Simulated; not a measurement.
# Li9S3N (Pm-3m): the host for defect calculations, part 3 of 4

Aim: the runs on the perfect crystal Li9S3N (Pm-3m) that a defect calculation needs first.

Plane-wave PAW DFT, PBEsol; single point of the host's primitive cell on a dense mesh (the session's first sound run).

So far: Starting point; Primitive cell on a dense mesh; Self-consistent run.

### Step 4. Defect free supercell relaxed from its symmetric sites

This cell, the one that will hold the defects, is built from the relaxed host. Its coarser k-points can move the atoms a little, so it is relaxed from the symmetric sites, as the reference for the test of stability.

This step: plane-wave PAW DFT, PBEsol; relaxation of the defect-free supercell from its symmetric sites.

pristine.symmetric/input.yaml, as its differences from pristine.sampling/input.yaml of step 3:

```diff
@@ -224 +224,12 @@
   max_iter: 80
+output:
+  forces: true
+relax:
+  f_tol: 0.01
+  max_steps: 60
+  escape_saddle: false
+checkpoint:
+  write: "../pristine.symmetric.run"
+  compress: false
+  write_wavefunctions: false
+  write_every: 100000
```

Launch:

```console
$ dft run input.yaml --threads 4 --pin off --max-ram 7536MiB --backend cpu --events-out ev --progress --plain --runs-dir out
```

Numbers of over 12 decimals in the logs are rounded to 6 here.

What it wrote:

```text
[... repeated set-up lines and file paths are left out, and long positions are rounded to six places ...]
[...]
Crystal: 208 atoms, lattice volume = 2596.805 Å³
Basis set: ecut = 420 eV, 50701 PW (Γ), exchange–correlation on 216×216×216 points (8 copies of the dense FFT grid, shifted against one another)
Bands: 608, of which v1, the nominal top of the filled ones, is band 400 counted from 1 (399 counted from 0)
Symmetry: 768 space group operations
[...]
k-points: 1
[...]
SCF iter   1: F=—  HF=-77983.484065 eV  |F-HF|=—  |Δ(HF+E_count)|=         —  Δρ=5.40e-3  dr2=9.77e-1  ethr=1.77e-3  ⟨swp⟩=7.0  Hψ=2457  notcnv=0  defer=126
[...]
SCF iter   6: F=-77983.139157 eV  HF=-77983.139157 eV  |F-HF|=1.13e-8  |Δ(HF+E_count)|=   1.29e-7  Δρ=1.74e-6  dr2=7.38e-8  ethr=3.12e-10  ⟨swp⟩=4.0  Hψ=1534  notcnv=0
SCF 1 converged in 6 iterations: F = -77983.139157 eV  dr2 = 7.38e-8
[...]
relax step   1: F+E_penalty+E_count = -77983.13915704 eV  Δ(F+E_penalty+E_count) = +0.000e0 eV  max|allowed force component| = 1.811e-3 eV/Å  Δτ_max = 0.0000 Å  (6 SCF iters, dr2 threshold 2.50e-6 eV, accepted)
[...]
iter 1 solved again at ethr=9.59e-12 eV; its pass at ethr=3.10e-3 eV (dr2=7.68e-8 eV) is discarded
[...]
SCF iter   7: F=-77983.139157 eV  HF=-77983.139157 eV  |F-HF|=5.82e-11  |Δ(HF+E_count)|=  2.91e-11  Δρ=1.19e-8  dr2=3.79e-12  ethr=1.00e-12  ⟨swp⟩=1.0  Hψ=1016  notcnv=0
SCF 2 converged in 7 iterations: F = -77983.139157 eV  dr2 = 3.79e-12
relax step   2: F+E_penalty+E_count = -77983.13915705 eV  Δ(F+E_penalty+E_count) = -8.338e-9 eV  max|allowed force component| = 1.808e-3 eV/Å  Δτ_max = 0.0000 Å  (7 SCF iters, accepted)
SCF converged after 7 iterations
Free energy (F): -77983.139157 eV
[...]
Internal energy: -77983.139157 eV  (E = F + TS)
E sigma→0 (E₀):  -77983.139157 eV
Fermi energy:    4.876134 eV
[...]
--- Forces (eV/Å), atoms counted from 1 ---
  atom   1  Li    -0.00180846     0.00180846    -0.00180846
  atom   2  Li    -0.00180846     0.00180846    -0.00180846
  atom   3  Li     0.00180846     0.00180846     0.00180846
  atom   4  Li     0.00180846     0.00180846     0.00180846
  atom   5  Li    -0.00180846    -0.00180846    -0.00180846
  atom   6  Li    -0.00180846    -0.00180846    -0.00180846
  atom   7  Li     0.00180846    -0.00180846     0.00180846
  atom   8  Li     0.00180846    -0.00180846     0.00180846
  atom   9  Li    -0.00180846     0.00180846     0.00180846
  atom  10  Li    -0.00180846     0.00180846     0.00180846
  atom  11  Li    -0.00180846    -0.00180846     0.00180846
  atom  12  Li    -0.00180846    -0.00180846     0.00180846
  atom  13  Li     0.00000000    -0.00000000    -0.00000000
  atom  14  Li     0.00000000     0.00000000     0.00000000
  atom  15  Li     0.00180846    -0.00180846    -0.00180846
  atom  16  Li     0.00180846    -0.00180846    -0.00180846
  atom  17  Li     0.00180846     0.00180846    -0.00180846
  atom  18  Li     0.00180846     0.00180846    -0.00180846
  atom  19  S      0.00000000     0.00000000     0.00000000
  atom  20  S      0.00000000     0.00000000     0.00000000
  atom  21  S      0.00000000    -0.00000000    -0.00000000
  atom  22  S      0.00000000    -0.00000000     0.00000000
  atom  23  S      0.00000000    -0.00000000     0.00000000
  atom  24  S      0.00000000    -0.00000000     0.00000000
  atom  25  N      0.00000000     0.00000000    -0.00000000
  atom  26  N      0.00000000     0.00000000    -0.00000000
  atom  27  Li    -0.00180846     0.00180846    -0.00180846
  atom  28  Li    -0.00180846     0.00180846    -0.00180846
  atom  29  Li     0.00180846     0.00180846     0.00180846
  atom  30  Li     0.00180846     0.00180846     0.00180846
  atom  31  Li    -0.00180846    -0.00180846    -0.00180846
  atom  32  Li    -0.00180846    -0.00180846    -0.00180846
  atom  33  Li     0.00180846    -0.00180846     0.00180846
  atom  34  Li     0.00180846    -0.00180846     0.00180846
  atom  35  Li    -0.00180846     0.00180846     0.00180846
  atom  36  Li    -0.00180846     0.00180846     0.00180846
  atom  37  Li    -0.00180846    -0.00180846     0.00180846
  atom  38  Li    -0.00180846    -0.00180846     0.00180846
  atom  39  Li     0.00000000    -0.00000000    -0.00000000
  atom  40  Li     0.00000000    -0.00000000     0.00000000
[...]
atom 197  Li     0.00180846    -0.00180846    -0.00180846
  atom 198  Li     0.00180846    -0.00180846    -0.00180846
  atom 199  Li     0.00180846     0.00180846    -0.00180846
  atom 200  Li     0.00180846     0.00180846    -0.00180846
  atom 201  S      0.00000000     0.00000000    -0.00000000
  atom 202  S      0.00000000     0.00000000    -0.00000000
  atom 203  S      0.00000000    -0.00000000    -0.00000000
  atom 204  S      0.00000000     0.00000000     0.00000000
  atom 205  S      0.00000000    -0.00000000    -0.00000000
  atom 206  S      0.00000000     0.00000000    -0.00000000
  atom 207  N      0.00000000     0.00000000     0.00000000
  atom 208  N      0.00000000     0.00000000    -0.00000000
  max |Σ_I F_I| component: 5.31e-17 eV/Å
--- Relaxed structure (2 steps of the walk, 2 accepted, 0 SCFs on fresh bases) ---
  F+E_penalty+E_count = -77983.13915705 eV   max|allowed force component| = 1.808e-3 eV/Å
  atoms:
    - { symbol: Li, position: [0.054241, 0.337278, 0.054241] }
    - { symbol: Li, position: [0.304241, 0.087278, 0.304241] }
    - { symbol: Li, position: [0.054241, 0.054241, 0.054241] }
    - { symbol: Li, position: [0.304241, 0.304241, 0.304241] }
    - { symbol: Li, position: [0.195759, 0.195759, 0.195759] }
    - { symbol: Li, position: [0.445759, 0.445759, 0.445759] }
    - { symbol: Li, position: [0.195759, 0.412722, 0.195759] }
    - { symbol: Li, position: [0.445759, 0.162722, 0.445759] }
    - { symbol: Li, position: [0.162722, 0.445759, 0.445759] }
    - { symbol: Li, position: [0.412722, 0.195759, 0.195759] }
    - { symbol: Li, position: [0.054241, 0.054241, 0.337278] }
    - { symbol: Li, position: [0.304241, 0.304241, 0.087278] }
    - { symbol: Li, position: [0.125, 0.125, 0.125] }
    - { symbol: Li, position: [0.375, 0.375, 0.375] }
    - { symbol: Li, position: [0.087278, 0.304241, 0.304241] }
    - { symbol: Li, position: [0.337278, 0.054241, 0.054241] }
    - { symbol: Li, position: [0.195759, 0.195759, 0.412722] }
    - { symbol: Li, position: [0.445759, 0.445759, 0.162722] }
    - { symbol: S, position: [0.0, 0.0, 0.25] }
    - { symbol: S, position: [0.25, 0.25, 0.0] }
    - { symbol: S, position: [0.0, 0.25, 0.25] }
    - { symbol: S, position: [0.25, 0.0, 0.0] }
    - { symbol: S, position: [0.0, 0.25, 0.0] }
    - { symbol: S, position: [0.25, 0.0, 0.25] }
    - { symbol: N, position: [0.0, 0.0, 0.0] }
    - { symbol: N, position: [0.25, 0.25, 0.25] }
    - { symbol: Li, position: [0.054241, 0.337278, 0.554241] }
    - { symbol: Li, position: [0.304241, 0.087278, 0.804241] }
    - { symbol: Li, position: [0.054241, 0.054241, 0.554241] }
    - { symbol: Li, position: [0.304241, 0.304241, 0.804241] }
    - { symbol: Li, position: [0.195759, 0.195759, 0.695759] }
    - { symbol: Li, position: [0.445759, 0.445759, 0.945759] }
    - { symbol: Li, position: [0.195759, 0.412722, 0.695759] }
    - { symbol: Li, position: [0.445759, 0.162722, 0.945759] }
    - { symbol: Li, position: [0.162722, 0.445759, 0.945759] }
    - { symbol: Li, position: [0.412722, 0.195759, 0.695759] }
    - { symbol: Li, position: [0.054241, 0.054241, 0.837278] }
    - { symbol: Li, position: [0.304241, 0.304241, 0.587278] }
    - { symbol: Li, position: [0.125, 0.125, 0.625] }
    - { symbol: Li, position: [0.375, 0.375, 0.875000] }
    - { symbol: Li, position: [0.087278, 0.304241, 0.804241] }
    - { symbol: Li, position: [0.337278, 0.054241, 0.554241] }
    - { symbol: Li, position: [0.195759, 0.195759, 0.912722] }
    - { symbol: Li, position: [0.445759, 0.445759, 0.662722] }
    - { symbol: S, position: [0.0, 0.0, 0.75] }
    - { symbol: S, position: [0.25, 0.25, 0.5] }
    - { symbol: S, position: [0.0, 0.25, 0.75] }
    - { symbol: S, position: [0.25, 0.0, 0.5] }
    - { symbol: S, position: [0.0, 0.25, 0.5] }
    - { symbol: S, position: [0.25, 0.0, 0.75] }
    - { symbol: N, position: [0.0, 0.0, 0.5] }
    - { symbol: N, position: [0.25, 0.25, 0.75] }
    - { symbol: Li, position: [0.054241, 0.837278, 0.054241] }
    - { symbol: Li, position: [0.304241, 0.587278, 0.304241] }
    - { symbol: Li, position: [0.054241, 0.554241, 0.054241] }
    - { symbol: Li, position: [0.304241, 0.804241, 0.304241] }
[...]
- { symbol: S, position: [0.0, 0.5, 0.25] }
    - { symbol: S, position: [0.25, 0.75, 0.0] }
    - { symbol: S, position: [0.0, 0.75, 0.25] }
    - { symbol: S, position: [0.25, 0.5, 0.0] }
    - { symbol: S, position: [0.0, 0.75, 0.0] }
    - { symbol: S, position: [0.25, 0.5, 0.25] }
    - { symbol: N, position: [0.0, 0.5, 0.0] }
    - { symbol: N, position: [0.25, 0.75, 0.25] }
[...]
- { symbol: S, position: [0.0, 0.5, 0.75] }
    - { symbol: S, position: [0.25, 0.75, 0.5] }
    - { symbol: S, position: [0.0, 0.75, 0.75] }
    - { symbol: S, position: [0.25, 0.5, 0.5] }
    - { symbol: S, position: [0.0, 0.75, 0.5] }
    - { symbol: S, position: [0.25, 0.5, 0.75] }
    - { symbol: N, position: [0.0, 0.5, 0.5] }
    - { symbol: N, position: [0.25, 0.75, 0.75] }
[...]
- { symbol: S, position: [0.5, 0.0, 0.25] }
    - { symbol: S, position: [0.75, 0.25, 0.0] }
    - { symbol: S, position: [0.5, 0.25, 0.25] }
    - { symbol: S, position: [0.75, 0.0, 0.0] }
    - { symbol: S, position: [0.5, 0.25, 0.0] }
    - { symbol: S, position: [0.75, 0.0, 0.25] }
    - { symbol: N, position: [0.5, 0.0, 0.0] }
    - { symbol: N, position: [0.75, 0.25, 0.25] }
[...]
- { symbol: S, position: [0.5, 0.0, 0.75] }
    - { symbol: S, position: [0.75, 0.25, 0.5] }
    - { symbol: S, position: [0.5, 0.25, 0.75] }
    - { symbol: S, position: [0.75, 0.0, 0.5] }
    - { symbol: S, position: [0.5, 0.25, 0.5] }
    - { symbol: S, position: [0.75, 0.0, 0.75] }
    - { symbol: N, position: [0.5, 0.0, 0.5] }
    - { symbol: N, position: [0.75, 0.25, 0.75] }
[...]
- { symbol: S, position: [0.5, 0.5, 0.25] }
    - { symbol: S, position: [0.75, 0.75, 0.0] }
    - { symbol: S, position: [0.5, 0.75, 0.25] }
    - { symbol: S, position: [0.75, 0.5, 0.0] }
    - { symbol: S, position: [0.5, 0.75, 0.0] }
    - { symbol: S, position: [0.75, 0.5, 0.25] }
    - { symbol: N, position: [0.5, 0.5, 0.0] }
    - { symbol: N, position: [0.75, 0.75, 0.25] }
[...]
- { symbol: Li, position: [0.695759, 0.912722, 0.695759] }
    - { symbol: Li, position: [0.945759, 0.662722, 0.945759] }
    - { symbol: Li, position: [0.662722, 0.945759, 0.945759] }
    - { symbol: Li, position: [0.912722, 0.695759, 0.695759] }
    - { symbol: Li, position: [0.554241, 0.554241, 0.837278] }
    - { symbol: Li, position: [0.804241, 0.804241, 0.587278] }
    - { symbol: Li, position: [0.625, 0.625, 0.625] }
    - { symbol: Li, position: [0.875000, 0.875000, 0.875000] }
    - { symbol: Li, position: [0.587278, 0.804241, 0.804241] }
    - { symbol: Li, position: [0.837278, 0.554241, 0.554241] }
    - { symbol: Li, position: [0.695759, 0.695759, 0.912722] }
    - { symbol: Li, position: [0.945759, 0.945759, 0.662722] }
    - { symbol: S, position: [0.5, 0.5, 0.75] }
    - { symbol: S, position: [0.75, 0.75, 0.5] }
    - { symbol: S, position: [0.5, 0.75, 0.75] }
    - { symbol: S, position: [0.75, 0.5, 0.5] }
    - { symbol: S, position: [0.5, 0.75, 0.5] }
    - { symbol: S, position: [0.75, 0.5, 0.75] }
    - { symbol: N, position: [0.5, 0.5, 0.5] }
    - { symbol: N, position: [0.75, 0.75, 0.75] }
```

Wall time 31 s (4 threads of Intel Xeon 6975P-C (Granite Rapids), shared host); peak memory 4 GiB; 1.9 min of CPU time.

No atom moved by 0.005 Å in the relaxation.

(Continued in part 4 of 4.)

[Logs are printed without paths, hosts, clocks, repeated set-up lines and the standing remarks that a program may print on its own settings, such as how far it seeks lower states.]

[Hosts, paths, dates, database ids (printed as entryN), source tags and the programs' standing remarks are cut or masked in the printed files.]

[Runs of the host that timed out are not shown.]

[For some hosts the program warned that the k-mesh of the response run may be too coarse for force constants and the static dielectric constant; such warnings are not always shown.]
